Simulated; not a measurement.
# Ag_Al (0) in a 54-atom cell of AlN (F-43m), part 2 of 2

How does the lattice of AlN (F-43m) respond to Ag_Al at charge 0, and which states lie at the filling edge? The model is a cell of 54 host atoms with 1 Al taken out and 1 Ag put in.

Plane-wave PAW DFT, r2SCAN; relaxation and single points of a defect supercell.

So far: The structure; Geometry, r2SCAN.

## (3) Single point on the relaxed structure

Level of this step: plane-wave PAW DFT, r2SCAN; single point of a neutral defect supercell on the structure relaxed with r2SCAN; PAW set soft_1.

The relaxed structure is kept and the sampling changed to a 2×2×2 shifted mesh. This run also reports how far each state near the gap is spread, and the spin density at the nuclei.

The sampling is now a 2×2×2 shifted mesh.

The input, q0_M2.point/input.yaml:

```yaml
crystal:
  checkpoint: "../q0_M2.relax.run"
  host: checkpoint
basis:
  ecutwfc: 500
  xc_grid: 2
hamiltonian:
  xc: r2scan
  pseudopotentials: { kind: paw, paw: { folder: soft_1 } }
kpoints:
  mp_grid: { grid: [2, 2, 2], shift: [0.5, 0.5, 0.5] }
magnetization:
  spin_polarized: true
  initial_magnetization: 2
  spin_locking: { lock_magnetization: hard }
scf:
  occupations: { method: fermi_dirac, width: 0.01 }
  max_iter: 80
output:
  forces: true
  eigenvalues: true
  charged_corrections:
    epsilon: 4.64
    static_epsilon: 8.51
    defect_position: [0.333333, 0.666667, 0.666667]
  eigenstates: { localisation: true }
  populations: true
  efg: {}
  band_densities: [{ bands: [v1, v1] }, { bands: [c1, c1] }]
  write_density: true
  write_potential: true
  volumetric_format: npy
checkpoint:
  read: "../q0_M2.relax.run"
  write: "../q0_M2.point.run"
  compress: false
  write_wavefunctions: false
  write_every: 100000
```

Started as:

```console
> dft run input.yaml --threads 4 --pin off --max-ram 7536MiB --backend cpu --events-out ev --progress --plain --runs-dir out
```

Numbers of over 12 decimals in the logs are rounded to 6 here.

Output:

```text
[...]
crystal.checkpoint: the structure is that of <dir>, a `relax` run, at its step 8: its result, under r2scan at a charge of 0 e; 54 atoms read, 0 with a starting moment; crystal.structure_sha256 for this input is
Ag: output.efg is read without spin–orbit coupling, which moves field gradients at and beside such atoms by some per cent and up to a factor of two; PAW files take it under magnetization.noncollinear and magnetization.spin_orbit
[...]
Crystal: 54 atoms, lattice volume = 563.102 Å³
Basis set: ecut = 500 eV, 14331 PW (Γ), exchange–correlation on 144×144×144 points (8 copies of the dense FFT grid, shifted against one another)
Bands: 171, of which v1, the nominal top of the filled ones, is band 116 counted from 1 (115 counted from 0)
Symmetry: 1 space group operations
[...]
k-points: 4 of 8 (time reversal used)
[...]
Stability of the state it starts from, as read at its close in the collinear treatment: not read, because the mixer in use, unlike msr1, does not test its closes by its own steps (another_mixer); its run was given moments
Starting moments: Σ|m| = 2 μB on 54 of 54 sites; this step starts from the density that it was given
[...]
SCF iter  12: F=-32123.242662 eV  HF=-32123.242662 eV  |F-HF|=3.63e-9  |Δ(HF+E_count)|=   3.28e-8  Δρ=1.16e-6 (↑1.16e-6 ↓1.13e-6)  dr2=1.76e-8  dr2_τ=3.73e-10  dr2_m=7.65e-10  M=2.000 μB ∫|m|=2.129 μB  ethr=4.31e-11  ⟨swp⟩=6.1  Hψ=5972  notcnv=0
SCF 1 converged in 12 iterations: F = -32123.242662 eV  dr2 = 1.76e-8
[...]
this state was not tested for a lower state beside it, because the mixer in use, unlike msr1, does not test its closes by its own steps (another_mixer; see scf.mixing.algorithm and scf.lower_state_search)
SCF converged after 12 iterations
Magnetization: 2.0000 μB (117.0000 up, 115.0000 down)
Absolute magnetization: 2.1330 μB (∫|ρ↑−ρ↓|, with the PAW one-centre terms)
[...]
Per-site moments (μB) at R_I (Å): [(8.504593516519515e-6, 0.780196), (-0.000255221, 0.779680), (1.220752830545995e-5, 0.779680), [... 51 left out ...]
Free energy (F): -32123.242662 eV
[...]
Internal energy: -32123.242607 eV  (E = F + TS)
E sigma→0 (E₀):  -32123.242635 eV
Entropy (-TS):   -0.000055 eV (-0.001 meV/atom)
Fermi energy:    8.199517 (↑ 9.644730, ↓ 8.199517) eV
[...]
--- Forces (eV/Å), atoms counted from 1 ---
  atom   1  Al     0.08663709     0.00719279     0.00931733
  atom   2  N     -0.09981164    -0.05443678    -0.05379024
  [... 2 atoms left out ...]
  atom   5  Al    -0.05957648     0.02231228    -0.26954001
  [... 12 atoms left out ...]
  atom  18  N      0.14960728     0.13955398     0.14269822
  [... 2 atoms left out ...]
  atom  21  Al    -0.27158310     0.02626710    -0.06475617
  [... 1 atom left out ...]
  atom  23  Al     0.25992002    -0.51494411     0.25880068
  [... 6 atoms left out ...]
  atom  30  N      0.13778431     0.15574536     0.13824377
  atom  31  Al     0.26064754     0.25804487    -0.51307734
  [... 2 atoms left out ...]
  atom  34  N      0.13837967     0.13559487     0.15733521
  atom  35  Ag    -0.14480660    -0.15356547    -0.15542278
  atom  36  N     -0.09597487    -0.09653334    -0.09451184
  [... 16 atoms left out ...]
  atom  53  Al    -0.51490896     0.25867512     0.25962580
  [... 1 atom left out ...]
  max |Σ_I F_I| component: 3.81e-2 eV/Å
--- PAW observables at the nuclei: V_zz in 10²¹ V/m², potentials from the cell's mean, atoms counted from 1 ---
  [... 8 lines on atoms farther from the defect left out ...]
  atom   5  Al V_zz =    -0.803036   η = 0.8509   by run symmetry: allowed
            electrostatic potential = -1231.353639 V   contact ρ = 10108.298569 e/Å³   contact ρ_s (e/Å³): all electrons -0.081751, valence -0.080417
  [... 24 lines on atoms farther from the defect left out ...]
  atom  18  N  V_zz =    +5.246515   η = 0.0287   by run symmetry: allowed
[...]
atom  21  Al V_zz =    -0.802173   η = 0.8531   by run symmetry: allowed
[...]
atom  23  Al V_zz =    -1.135233   η = 0.2714   by run symmetry: allowed
[...]
atom  30  N  V_zz =    +5.247993   η = 0.0286   by run symmetry: allowed
[...]
atom  31  Al V_zz =    -1.136233   η = 0.2676   by run symmetry: allowed
[...]
atom  34  N  V_zz =    +5.246653   η = 0.0284   by run symmetry: allowed
[...]
atom  35  Ag V_zz =    -3.744974   η = 0.0097   by run symmetry: allowed
[...]
atom  36  N  V_zz =    +4.276870   η = 0.0006   by run symmetry: allowed
[...]
atom  53  Al V_zz =    -1.134749   η = 0.2739   by run symmetry: allowed
[...]
--- Band table (eV; the first three rows and the last of 8) ---
[...]
[... further k-points left out ...]
--- Löwdin populations: 54 sites ---
  site symbol       q [e]    m [muB]
     0     Al      1.8874    -0.0001
     1      N      6.0458    -0.0003
  [... 2 atoms left out ...]
     4     Al      1.9089    -0.0104
  [... 12 atoms left out ...]
    17      N      5.9637     0.3898
  [... 2 atoms left out ...]
    20     Al      1.9089    -0.0104
  [... 1 atom left out ...]
    22     Al      1.9048    -0.0063
  [... 6 atoms left out ...]
    29      N      5.9636     0.3899
    30     Al      1.9048    -0.0063
  [... 2 atoms left out ...]
    33      N      5.9636     0.3899
    34     Ag     17.9594     0.2954
    35      N      6.0162     0.2856
  [... 16 atoms left out ...]
    52     Al      1.9049    -0.0063
  [... 1 atom left out ...]
  spilling = 0.007730 (of n_electrons = 232.000000)
--- Band densities, each state counted as filled ---
  window                                       electrons  max residual (eV)  cut levels
  bands: [v1, v1]                    1.000000 + 1.000000             2.1e-4           2
  bands: [c1, c1]                    1.000000 + 1.000000             2.1e-4           2
```

The job ended after 2.3 min (4 threads of Arm Neoverse V1, shared host; peak memory 3.1 GiB).

The column dr2 measures how far the density is from self-consistency, as an energy; F and HF (Harris–Foulkes) agree once it is small.

Under r2SCAN at a 2×2×2 shifted mesh the largest force component on this structure is 0.51 eV/Å, so it isn't at rest in these settings.

From eigenstates.tsv, first k-point; energies on the run's zero. The participation number counts the atoms that a state is spread over, of 54; bands count from 0.

| spin | band | energy (eV) | occupation | participation | largest share on | share |
| --- | --- | --- | --- | --- | --- | --- |
| down | 109 | 6.692 | 1.00 | 21.5 | N42 | 0.10 |
| down | 110 | 6.758 | 1.00 | 24.6 | N36 | 0.10 |
| down | 111 | 6.758 | 1.00 | 24.6 | N36 | 0.10 |
| down | 112 | 6.854 | 1.00 | 29.8 | N38 | 0.06 |
| down | 113 | 6.854 | 1.00 | 29.8 | N38 | 0.06 |
| down | 114 | 8.133 | 1.00 | 5.4 | N36 | 0.33 |
| down | 115 | 8.608 | 0.00 | 5.7 | N18 | 0.32 |
| down | 116 | 8.608 | 0.00 | 5.7 | N34 | 0.27 |
| down | 117 | 12.141 | 0.00 | 49.4 | Al9 | 0.03 |
| down | 118 | 12.303 | 0.00 | 52.6 | N26 | 0.03 |
| down | 119 | 12.304 | 0.00 | 47.4 | Al11 | 0.04 |
| up | 111 | 6.665 | 1.00 | 28.9 | N36 | 0.07 |
| up | 112 | 6.823 | 1.00 | 27.0 | N38 | 0.07 |
| up | 113 | 6.823 | 1.00 | 27.0 | N38 | 0.07 |
| up | 114 | 7.481 | 1.00 | 5.7 | N36 | 0.31 |
| up | 115 | 7.755 | 1.00 | 6.3 | N18 | 0.29 |
| up | 116 | 7.755 | 1.00 | 6.3 | N34 | 0.23 |
| up | 117 | 12.048 | 0.00 | 45.2 | Ag35 | 0.06 |
| up | 118 | 12.233 | 0.00 | 51.3 | N10 | 0.03 |
| up | 119 | 12.290 | 0.00 | 47.6 | Al9 | 0.04 |
| up | 120 | 12.290 | 0.00 | 47.6 | Al9 | 0.04 |
| up | 121 | 12.987 | 0.00 | 44.8 | Al11 | 0.04 |

Under r2SCAN at the first k-point of a 2×2×2 shifted mesh, the highest filled state is spin down, spread over 5 of 54 atoms, and the lowest empty one, 0.47 eV above it, is spin down, spread over 6 of 54 atoms.

Löwdin populations of the atoms near the centre, and their excess over far atoms of the same element, which can also hold differences between inequivalent host sites (the log counts sites from 0):

| atom | distance from the centre (Å) | electrons | excess |
| --- | --- | --- | --- |
| Ag35 | 0.02 | 17.959 | - |
| N34 | 2.13 | 5.964 | -0.082 |
| N18 | 2.14 | 5.964 | -0.082 |
| N30 | 2.15 | 5.964 | -0.082 |
| N36 | 2.15 | 6.016 | -0.029 |
| Al23 | 3.10 | 1.905 | 0.020 |
| Al53 | 3.11 | 1.905 | 0.020 |
| Al21 | 3.11 | 1.909 | 0.024 |

The largest moments in the atoms' spheres: Ag35 0.32, N34 0.26, N30 0.26, N18 0.26, N36 0.19, N50 0.05 μB.

Isotropic hyperfine couplings from the contact spin densities (Fermi contact term with core polarisation, no dipolar part), the largest:

| atom | isotope | distance from the centre (Å) | contact spin density (e/Å³) | A (MHz) |
| --- | --- | --- | --- | --- |
| Ag35 | 107Ag | 0.02 | -4.76 | 64.1 |
| N18 | 14N | 2.14 | 0.342 | 8.2 |
| N34 | 14N | 2.13 | 0.342 | 8.2 |
| N30 | 14N | 2.15 | 0.341 | 8.2 |
| Al47 | 27Al | 3.12 | -0.0818 | -7.1 |
| Al13 | 27Al | 3.12 | -0.0818 | -7.1 |
| Al5 | 27Al | 3.11 | -0.0818 | -7.1 |
| Al25 | 27Al | 3.13 | -0.0817 | -7.1 |
| Al51 | 27Al | 3.11 | -0.0817 | -7.1 |
| Al21 | 27Al | 3.11 | -0.0816 | -7.0 |

Spin density in the ac plane at fractional y = 0.667, through the centre, with atoms of Al and Ag within 0.45 Å of it.

Ten even steps from '0' (0.00 e/Å³) to '9' (0.33 e/Å³), each cell a mean:
```
00000000000000000000000000
00000000000000000000000000
00000000000000000000000000
00000000000000000000000000
00110001000100000000000000
00121012200110000000000000
00010015640000000000000000
00000015994100000000000000
00000002685200000000000000
00000000243210000000000000
00000000000000000000000000
00000000000000000000000000
00000000001110000000000000
00000000000110000000000000
00000000000000000000000000
00000000000000000000000000
00000000000000000000000000
00000000000000000000000000
00000000000000000000000000
00000000000000000000000000
00000000000000000000000000
00000000000000000000000000
00000000000000000000000000
00000000000000000000000000
```
Columns run along a (9.3 Å), rows up along c (9.3 Å). Atoms in or near the plane, at fractional coordinates: Al at (0.00, 0.01), Al at (0.00, 0.33), Al at (0.00, 0.67), Al at (0.33, 0.00), Al at (0.33, 0.33), Ag at (0.33, 0.67), Al at (0.67, 0.00), Al at (0.67, 0.33), Al at (0.67, 0.67).

Valence density in the ac plane at fractional y = 0.667, through the centre, with atoms of Al and Ag within 0.45 Å of it. It is the smooth field of the valence electrons, not physical close to the nuclei.

Ten steps, logarithmic in the rise over the least value, from '_' (0 e/Å³) to '@' (18 e/Å³), each cell a mean:
```
______........________..........________........____
......____________........________........________..
::::::..________..::::::....______..::::::..______..
::----::..______..::------::..____..------::..____..
::--==--::..::::::::::------::......--====--::......
::------::::==++++==::------::..__..::--====--::....
..::::::::::++%%%%##++::::::::..____..::------::..__
____......::++%%@@@@##==::......______..::::::..____
__________..--**%%@@%%++::..____________........____
......______..--++####++::________........__________
::::::..______..::--==--..________..::::::..______..
::------..______....::::....______..------::..____..
::--====--..____..::::--::::..____..--====--::..__..
..--====--::..__..::--------::..__..::--====--::..__
__::------::..____..::------::..____..::------::..__
____..::::::..______..::::::::..______..::::::....__
______........________..........________........____
......__________........__________........__________
::::::..________..::::::..________..::::::..______..
::------..______..::----::..______..------::..____..
::--====--....__..::--==--::..____..--====--::..__..
..--====--::..__..::--====--::..__..::--====--::..__
__::------::..____..::------::..____..::------::..__
____..::::::..______..::::::::..______..::::::....__
```
Columns run along a (9.3 Å), rows up along c (9.3 Å). Atoms in or near the plane, at fractional coordinates: Al at (0.00, 0.01), Al at (0.00, 0.33), Al at (0.00, 0.67), Al at (0.33, 0.00), Al at (0.33, 0.33), Ag at (0.33, 0.67), Al at (0.67, 0.00), Al at (0.67, 0.33), Al at (0.67, 0.67).

Electrostatic potential energy in the ac plane at fractional y = 0.667, through the centre, with atoms of Al and Ag within 0.45 Å of it. With pseudopotentials it is smooth inside the atoms' cores, unlike the true potential.

Ten even steps from '_' (-10 eV) to '@' (17 eV), each cell a mean:
```
%%++..==**##==..++%%==..++##**::::####::::**##++::--
......==**##**==..::....++####**::..::..::**####++::
==--==++**####**++==--==**######**++----++**######**
**++++**##########****++**##########**++++##########
**==--**##**====++****====****++++****--..++**++++++
--====++**++______::++++==++==....::==--..--++--....
--::++**##==________..++****--..++++::--==++++::::++
@@--::**##**____--::__::**##++..**@@##::==****----@@
%%++..==####--____..____++##**--::####::::****++..==
::::..==**##**--________==####**--::::..::**##**==::
==----++**######++--::--**######**++----++**####**++
**++++**############****############**++++######**##
**++::::****++++**##**++**##**++++****--..++**++==++
--==::..==++::..::==++--==**==....::==--..--++--....
--::====++==..--==::--====++==..====::--==++++::::++
@@==::++**++..++@@%%::==****++..**@@##::==****--::%%
%%++..==****--::**@@--::**##**--::##%%::::**##++::==
::::..==**##**--..::....++####**--::::..::++##**++::
==----++**####**++--::==**######**++----==**####****
**++++**####********++++**##########**++++**##****##
**++..::****++==++**==..==****++++****--..++**++==++
::==::..==++::....--==....++==....::====..--++--....
==::====++++..--++::::++++++--..====::==++++++::::**
@@==::++##**::==@@@@::--****==..##@@**..++##**--::%%
```
Columns run along a (9.3 Å; values clipped at the 3rd and 97th percentile), rows up along c (9.3 Å). Atoms in or near the plane, at fractional coordinates: Al at (0.00, 0.01), Al at (0.00, 0.33), Al at (0.00, 0.67), Al at (0.33, 0.00), Al at (0.33, 0.33), Ag at (0.33, 0.67), Al at (0.67, 0.00), Al at (0.67, 0.33), Al at (0.67, 0.67).

From the caveats of place-levels on the r2SCAN run of this state at a 2×2×2 shifted mesh, each cut to its opening words:

- charge 0 (2 μB): its alignment with the host at atomic sites is doubtful: the mean over the far sites moves by +0.0960 eV from their farther parts to their nearer, more than [...]
- charge 0 (2 μB): flagged: stability check not made

## (4) Summary of results

```json
{
  "charge": "0",
  "total moment": "2.00 μB, locked in the input",
  "energy gained in the first finished relaxation of this state as set up": "3.76 eV, from the randomly displaced start",
  "largest displacement from the ideal sites": "0.26 Å",
  "neighbours of Ag35": "N 2.13, N 2.15, N 2.15, N 2.15, Al 3.09, Al 3.09, Al 3.09, Al 3.11, Al 3.12, Al 3.12, Al 3.12, Al 3.12, Al 3.12 Å",
  "move of Ag35 off its site": "0.02 Å",
  "highest filled state at the first k-point": "spin down, spread over 5 of 54 atoms",
  "lowest empty state at the first k-point": "0.47 eV above it, spin down, spread over 6 of 54 atoms",
  "largest moment in an atom's sphere": "0.32 μB on Ag35"
}
```

In words: At charge 0 the cell relaxes by 3.76 eV from its start (a figure that depends in part on that start) in its first finished relaxation; after the last one (r2SCAN) atoms stand up to 0.26 Å from the ideal sites; at the first k-point the highest filled state is spread over 5 of 54 atoms and the lowest empty one lies 0.47 eV above it. place-levels (r2SCAN) holds charge 0 at 2 μB (lowest) and 0 μB (0.29 eV over the lowest), and puts (+1/0) at 0.69 eV and (0/−1) at 1.62 eV above the valence top, with a gap of 3.92 eV. The energy fell by 3.760 eV from the randomly displaced start; against the sites as typed, N36 ends farthest off, by 0.26 Å, once the mean shift is taken out. Limits: r2SCAN makes the gap too small and tends to spread out bound carriers; spin–orbit coupling, which can matter with heavy atoms, is left out; force components of up to 0.51 eV/Å remain in a run at the final settings.

[Logs are printed without paths, hosts, clocks, repeated set-up lines and the standing remarks that a program may print on its own settings, such as how far it seeks lower states.]

[Hosts, paths, dates, database ids (printed as entryN), source tags and the programs' standing remarks are cut or masked in the printed files.]

[A defect's name tells the site on which it was built; relaxed atoms can leave that site.]

[For some hosts the program warned that the k-mesh of the response run may be too coarse for force constants and the static dielectric constant; such warnings are not shown here.]
